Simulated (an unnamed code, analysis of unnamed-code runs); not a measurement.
# Formation energy and levels of the vacancy V_Cl (site 2) in AlCl3 (C2/m)

Charge states of V_Cl (site 2) in AlCl3 (C2/m), set against the band edges. Model: a cell of 64 host atoms with 1 Cl taken out.

Calculated with the unnamed code; place-levels on LDA runs: charge-transition levels and formation energies with image-charge correction and potential alignment at the atomic sites.

### 1. The starting structure

The cell holds 63 atoms: 16 Al and 47 Cl. Cell: a = 11.684 Å, b = 11.684 Å, c = 11.979 Å, α = 99.1°, β = 99.1°, γ = 120.0°. It derives from AlCl3 (space group C2/m). Nearest the centre at fractional (0.535, 0.713, 0.384): Al57 at 2.30 Å, Al25 at 2.30 Å, Cl32 at 3.13 Å, Cl3 at 3.26 Å, Cl19 at 3.27 Å, Cl39 at 3.27 Å, Cl23 at 3.27 Å, Cl60 at 3.35 Å.

As a file:

```xyz
63
Lattice="5.8451 -10.1164 -0.0046 5.8451 10.1164 -0.0046 -3.7713 0.0000 11.3699" Properties=species:S:1:pos:R:3 pbc="T T T"
Al    2.9225   -3.3729   -0.0023
Al    2.9225    3.3729   -0.0023
Cl    3.1187    0.0000    4.3553
Cl    0.8407    0.0000    1.3250
Cl    3.9599    1.7935    1.3109
Cl   -0.0005    1.7935    4.3694
Cl   -0.0005   -1.7935    4.3694
Cl    3.9599   -1.7935    1.3109
Al    1.0369   -3.3729    5.6826
Al    1.0369    3.3729    5.6826
Cl    1.2331    0.0000   10.0403
Cl   -1.0449    0.0000    7.0099
Cl    2.0742    1.7935    6.9959
Cl   -1.8861    1.7935   10.0543
Cl   -1.8861   -1.7935   10.0543
Cl    2.0742   -1.7935    6.9959
Al    5.8451    1.6853   -0.0046
Al    5.8451    8.4311   -0.0046
Cl    6.0413    5.0582    4.3530
Cl    3.7632    5.0582    1.3227
Cl    6.8824    6.8517    1.3086
Cl    2.9221    6.8517    4.3670
Cl    2.9221    3.2647    4.3670
Cl    6.8824    3.2647    1.3086
Al    3.9594    1.6853    5.6803
Al    3.9594    8.4311    5.6803
Cl    4.1556    5.0582   10.0379
Cl    1.8776    5.0582    7.0076
Cl    4.9968    6.8517    6.9936
Cl    1.0364    6.8517   10.0520
Cl    1.0364    3.2647   10.0520
Cl    4.9968    3.2647    6.9936
Al    5.8451   -8.4311   -0.0046
Al    5.8451   -1.6853   -0.0046
Cl    6.0413   -5.0582    4.3530
Cl    3.7632   -5.0582    1.3227
Cl    6.8824   -3.2647    1.3086
Cl    2.9221   -3.2647    4.3670
Cl    2.9221   -6.8517    4.3670
Cl    6.8824   -6.8517    1.3086
Al    3.9594   -8.4311    5.6803
Al    3.9594   -1.6853    5.6803
Cl    4.1556   -5.0582   10.0379
Cl    1.8776   -5.0582    7.0076
Cl    4.9968   -3.2647    6.9936
Cl    1.0364   -3.2647   10.0520
Cl    1.0364   -6.8517   10.0520
Cl    4.9968   -6.8517    6.9936
Al    8.7676   -3.3729   -0.0070
Al    8.7676    3.3729   -0.0070
Cl    8.9638    0.0000    4.3507
Cl    6.6858    0.0000    1.3203
Cl    9.8050    1.7935    1.3063
Cl    5.8446   -1.7935    4.3647
Cl    9.8050   -1.7935    1.3063
Al    6.8820   -3.3729    5.6780
Al    6.8820    3.3729    5.6780
Cl    7.0782    0.0000   10.0356
Cl    4.8001    0.0000    7.0053
Cl    7.9193    1.7935    6.9912
Cl    3.9590    1.7935   10.0497
Cl    3.9590   -1.7935   10.0497
Cl    7.9193   -1.7935    6.9912
```

Screening for the image-charge correction: ε∞ = (3.40, 3.40, 3.03), ε0 = (6.45, 6.46, 3.66), computed on the host (DFPT, PBEsol, on the LDA cell), and a cell off the functional's own equilibrium shifts the ionic part.

The cell's shortest repeat is 11.7 Å.

### 2. What was run first

A transition level is the Fermi level at which two charge states cost the same, so each charge needs its own total energy, at its own relaxed structure.

Each atom starts 0.08 Å or so off its site in a random direction. Forces are taken at the zone centre alone. The cell holds 1 electron fewer than the neutral one, with a uniform background that keeps it neutral on the whole.

The sampling was tested on the host first: at the k-points planned (1x1x1 Gamma-centred) its energy lies 0.005 eV an atom from the dense-mesh value, under the bound of 0.02 eV set for this test; that bounds the host's error, not the defect's.

One state's input; the others differ in charge, spin, start and seed, and in occupations where the table says so.

qp1.relax_smeared/input.yaml

```yaml
crystal:
  lattice:
    - [2.92254081, -5.05822434, -0.00231931]
    - [2.92254081, 5.05822434, -0.00231931]
    - [-1.88564401, 0.0, 5.68493488]
  atoms:
    - { symbol: Al, position: [0.83340909, 0.16659091, 0.0] }
    - { symbol: Al, position: [0.16659091, 0.83340909, 0.0] }
    - { symbol: Cl, position: [0.78092304, 0.78092304, 0.7667538] }
    - { symbol: Cl, position: [0.21907696, 0.21907696, 0.2332462] }
    - { symbol: Cl, position: [0.57478119, 0.92934732, 0.23121234] }
    - { symbol: Cl, position: [0.07065268, 0.42521881, 0.76878766] }
    - { symbol: Cl, position: [0.42521881, 0.07065268, 0.76878766] }
    - { symbol: Cl, position: [0.92934732, 0.57478119, 0.23121234] }
  supercell: [2, 2, 2]
  defects: [{ vacancy: 53 }]
total_charge: 1
basis:
  ecutwfc: 420
  xc_grid: 2
hamiltonian:
  xc: lda
kpoints:
  mp_grid: { grid: [1, 1, 1] }
scf:
  occupations: { method: fermi_dirac, width: 0.01 }
  max_iter: 60
output:
  forces: true
  charged_corrections: { epsilon: [3.4, 3.4, 3.03], static_epsilon: [6.45, 6.46, 3.66] }
relax:
  f_tol: 0.01
  max_steps: 80
  random_displacement: { amplitude: 0.08, seed: 7 }
checkpoint:
  write: "../qp1.relax_smeared.run"
  compress: false
  write_wavefunctions: true
  write_every: 100000
```

Run with:

```bash
$ dft run input.yaml --threads 4 --pin off --max-ram 7536MiB --backend cpu --events-out ev --progress --plain --runs-dir out
```

The run of this state that the levels use, under LDA:

qp1.point/input.yaml

```yaml
crystal:
  checkpoint: "../qp1.relax_smeared.run"
  host: checkpoint
total_charge: 1
basis:
  ecutwfc: 420
  xc_grid: 2
hamiltonian:
  xc: lda
kpoints:
  mp_grid: { grid: [1, 1, 1] }
scf:
  occupations: { method: fermi_dirac, width: 0.01 }
  max_iter: 60
output:
  forces: true
  eigenvalues: true
  charged_corrections:
    epsilon: [3.4, 3.4, 3.03]
    static_epsilon: [6.45, 6.46, 3.66]
    defect_position: [0.535326, 0.712609, 0.384394]
  eigenstates: { localisation: true }
  populations: true
  band_densities: [{ bands: [v1, v1] }, { bands: [c1, c1] }]
  write_density: true
  write_potential: true
  volumetric_format: npy
  elf: true
checkpoint:
  write: "../qp1.point.run"
  compress: false
  write_wavefunctions: false
  write_every: 100000
```

Relaxations under LDA at the zone centre alone; times on 4 threads of Intel Xeon Platinum 8488C (Sapphire Rapids), shared host:

```tsv
charge	moment (μB)	occupations	outcome	steps	largest displacement against the far atoms (Å)	time
+1	0	fermi-dirac	converged	6	0.36	18 s
0	1	fermi-dirac	converged	9	0.21	47 s
```

Single points under LDA at the zone centre alone; times on 4 threads of Intel Xeon Platinum 8488C (Sapphire Rapids), shared host:

```tsv
charge	moment (μB)	occupations	outcome	time
+1	0	fermi-dirac	converged	6 s
0	1	fermi-dirac	converged	17 s
```

Distances (Å) from the ideal centre to the nearest atoms after relaxation with LDA:

```tsv
charge	moment (μB)	1.	2.	3.	4.	5.	6.
0	1	Al 2.28	Al 2.28	Cl 3.06	Cl 3.08	Cl 3.26	Cl 3.26
+1	0	Al 2.63	Al 2.64	Cl 2.85	Cl 3.12	Cl 3.15	Cl 3.24
```

### 3. place-levels, LDA

A charged cell interacts with its images and the background, and its potential has another zero than the host's. place-levels removes the first by a point-charge model, screened by the static dielectric constant since the ions have relaxed around the charge, and the second by comparing potentials at atoms far from the defect.

The host is a run of the defect-free crystal in the same cutoffs, grids and k-points, so that basis and sampling errors cancel in part in the differences. Its band edges come from a run of the primitive cell that searches the zone for them. The host is run in a cell of 16 atoms on a matching mesh. Chemical potentials are energies per atom of Cl (Cl2 molecule), run with the same functional and cutoff.

levels.point.yaml

```yaml
host:
  run: host.point.run
  levels_from: { run: edges.point.run }
states: [qp1.point.run, q0_M1.point.run]
geometry_from:
  qp1.point.run: qp1.relax_smeared.run
  q0_M1.point.run: q0_M1.relax_smeared.run
  host.point.run: host.relax.run
chemical_potentials:
  Cl:
    energy: -1043.763907
    dataset: "<sha256 of the dataset>"
epsilon: [3.4, 3.4, 3.03]
static_epsilon: [6.45, 6.46, 3.66]
vertical:
  - { from: qp1.point.run, to: qp1.point_neutral.run }
```

Run with:

```bash
$ dft place-levels levels.point.yaml -- --threads 4 --pin off --max-ram 7536MiB
```

Numbers of over 12 decimals in the logs are rounded to 6 here.

The log of the run:

```text
[... repeated set-up lines and file paths are left out, and long positions are rounded to six places ...]
(+1/0) 3.395 eV above the valence edge, 1.519 eV under the conduction edge
formation energy of charge +1: +0.874 eV with the Fermi level at the valence edge
formation energy of charge 0: +4.269 eV with the Fermi level at the valence edge
vertical +1 to 0: no energy, since no alignment is typed
  the change from vertical[0].from (qp1.point.run) to vertical[0].to (qp1.point_neutral.run): by its potential at epsilon [3.4, 3.4, 3.03] it stands at 0.521 0.747 0.483, with an rms radius of about 3.4 Å (1.9 2.5 1.3 Å across the planes of the cell's [...]
  edges by lda of host.levels_from (edges.point.run), its mesh sampled to repeats of 29.95 Å (the valence edge -0.005 eV and the conduction edge -0.002 eV from those of the host's own run), gap 4.914 eV; the host is sampled to repeats of 11.68 Å
  the defect's cells are sampled to repeats of 11.68 Å, like sampling
  charge +1: -57378.2672 eV with its correction of +0.158 eV, at epsilon [6.45, 6.46, 3.66], aligned at sites: -0.1784 eV, mean over 29 atomic sites at or beyond 5.84 Å from the host's site at [0.5352, 0.7126, 0.3844] by the defect at [0.5353, 0.7126, [...]
  charge 0: +0.000 eV for its dipole among its images, +0.001 omitted
  of states[0] (qp1.point.run): it parts from the run at its places by a charge that spreads by about 2.5 Å along one vector (1.7 Å or more is wide), by its potential at epsilon [3.4, 3.4, 3.03], taken for that of held ions (one typed too small widens it), [...]
  of states[1] (q0_M1.point.run): its only k-point is the zone centre, where a defect's energies can be off by tenths of an eV or more: see "From the zone centre to a mesh" in the quickstart
  of vertical[0].from (qp1.point.run): its only k-point is the zone centre, where a defect's energies can be off by tenths of an eV or more: see "From the zone centre to a mesh" in the quickstart; [...]
  of vertical[0].to (qp1.point_neutral.run): its only k-point is the zone centre, where a defect's energies can be off by tenths of an eV or more: see "From the zone centre to a mesh" in the quickstart
```

The job ended after 0.16 s (4 threads of Intel Xeon Platinum 8488C (Sapphire Rapids), shared host).

Levels between the charges placed, in eV above the valence top:

```tsv
	gap (eV)	(+1/0)
LDA	4.91	3.39
```

Corrections by state:

```tsv
charge	moment (μB)	image terms and alignment (eV)	band filling (eV)	ε used	over the lowest of its charge, as the program ranks them, band filling apart (eV)
+1	0.0	0.158	-	principal values (3.66, 6.45, 6.46)	0.000
0	1.0	0.000	-	-	0.000
```

The charged structures listed were also run neutral, and place-levels reads from each pair, by the potential or the spins, how wide the charge is by which they differ; that can be the carrier of either run.

```tsv
charge	rms radius (Å)	spread where it is widest against the cell (Å)	wide from (Å)	reading
+1	3.4	2.49	1.68	wide
```

The neutral runs of these pairs need not share the spin of the lowest neutral state, and very wide values only mean spread over the cell.

From the program's caveats on the states, each cut to its opening words:

- charge +1: it parts from the run at its places by a charge that spreads by about 2.5 Å along one vector (1.7 Å or more is wide), by its potential at epsilon [3.4, 3.4, [...]
- charge +1, 0 (1 μB): its only k-point is the zone centre, where a defect's energies can be off by tenths of an eV or more

Chemical potentials of the elements' reference phases, run alike. Formation energy by charge state (elemental references; gap 4.91 eV):

```tsv
charge	at valence top (eV)	at conduction bottom (eV)	correction included (eV)
+1	0.87	5.79	0.16
0	4.27	4.27	0.00
```

| Fermi level (eV) | lowest formation energy (eV) |
| --- | --- |
| 0.00 | 0.87 |
| 0.45 | 1.32 |
| 0.89 | 1.77 |
| 1.34 | 2.21 |
| 1.79 | 2.66 |
| 2.23 | 3.11 |
| 2.68 | 3.56 |
| 3.13 | 4.00 |
| 3.57 | 4.27 |
| 4.02 | 4.27 |
| 4.47 | 4.27 |
| 4.91 | 4.27 |

### 4. Summary of results

| Quantity | Value |
| --- | --- |
| gap of the host | 4.91 eV (LDA) |
| level (plus 1/0) | 3.39 eV above the valence top |
| lowest of the charges placed, just above the valence top (0.02 eV) | +1 |
| lowest of the charges placed, just below the conduction bottom (0.02 eV) | 0 |
| lowest formation energy at mid-gap of the charges run, elemental references | 3.33 eV |

Of the charges placed (0 and +1), the lowest changes at 3.39 eV (+1/0) above the valence top, in a gap of 4.91 eV. Charges above +1 and below 0 were not placed, so these runs say nothing of levels that involve them. States placed: +1 at 0 μB; 0 at 1 μB. Other spin states or structures, where not listed, weren't placed. What this leaves open: sampling at the zone centre alone can move energies of charged and open-shell states by tenths of an eV or more in cells of this size; LDA makes the gap too small and tends to spread out bound carriers; where a gas molecule sets a chemical potential or the host's formation energy, its binding is uncorrected.

[Logs are printed without paths, hosts, clocks, repeated set-up lines and the standing remarks that a program may print on its own settings, such as how far it seeks lower states.]

[Hosts, paths, dates, database ids (printed as entryN), source tags and the programs' standing remarks are cut or masked in the printed files.]

[Where a table of states has a column of steps, it counts the stored structures, which are thinned; the runs took as many ionic steps or more.]

[A defect's name tells the site on which it was built; relaxed atoms can leave that site.]

[For some hosts the program warned that the k-mesh of the response run may be too coarse for force constants and the static dielectric constant; such warnings are not shown here.]
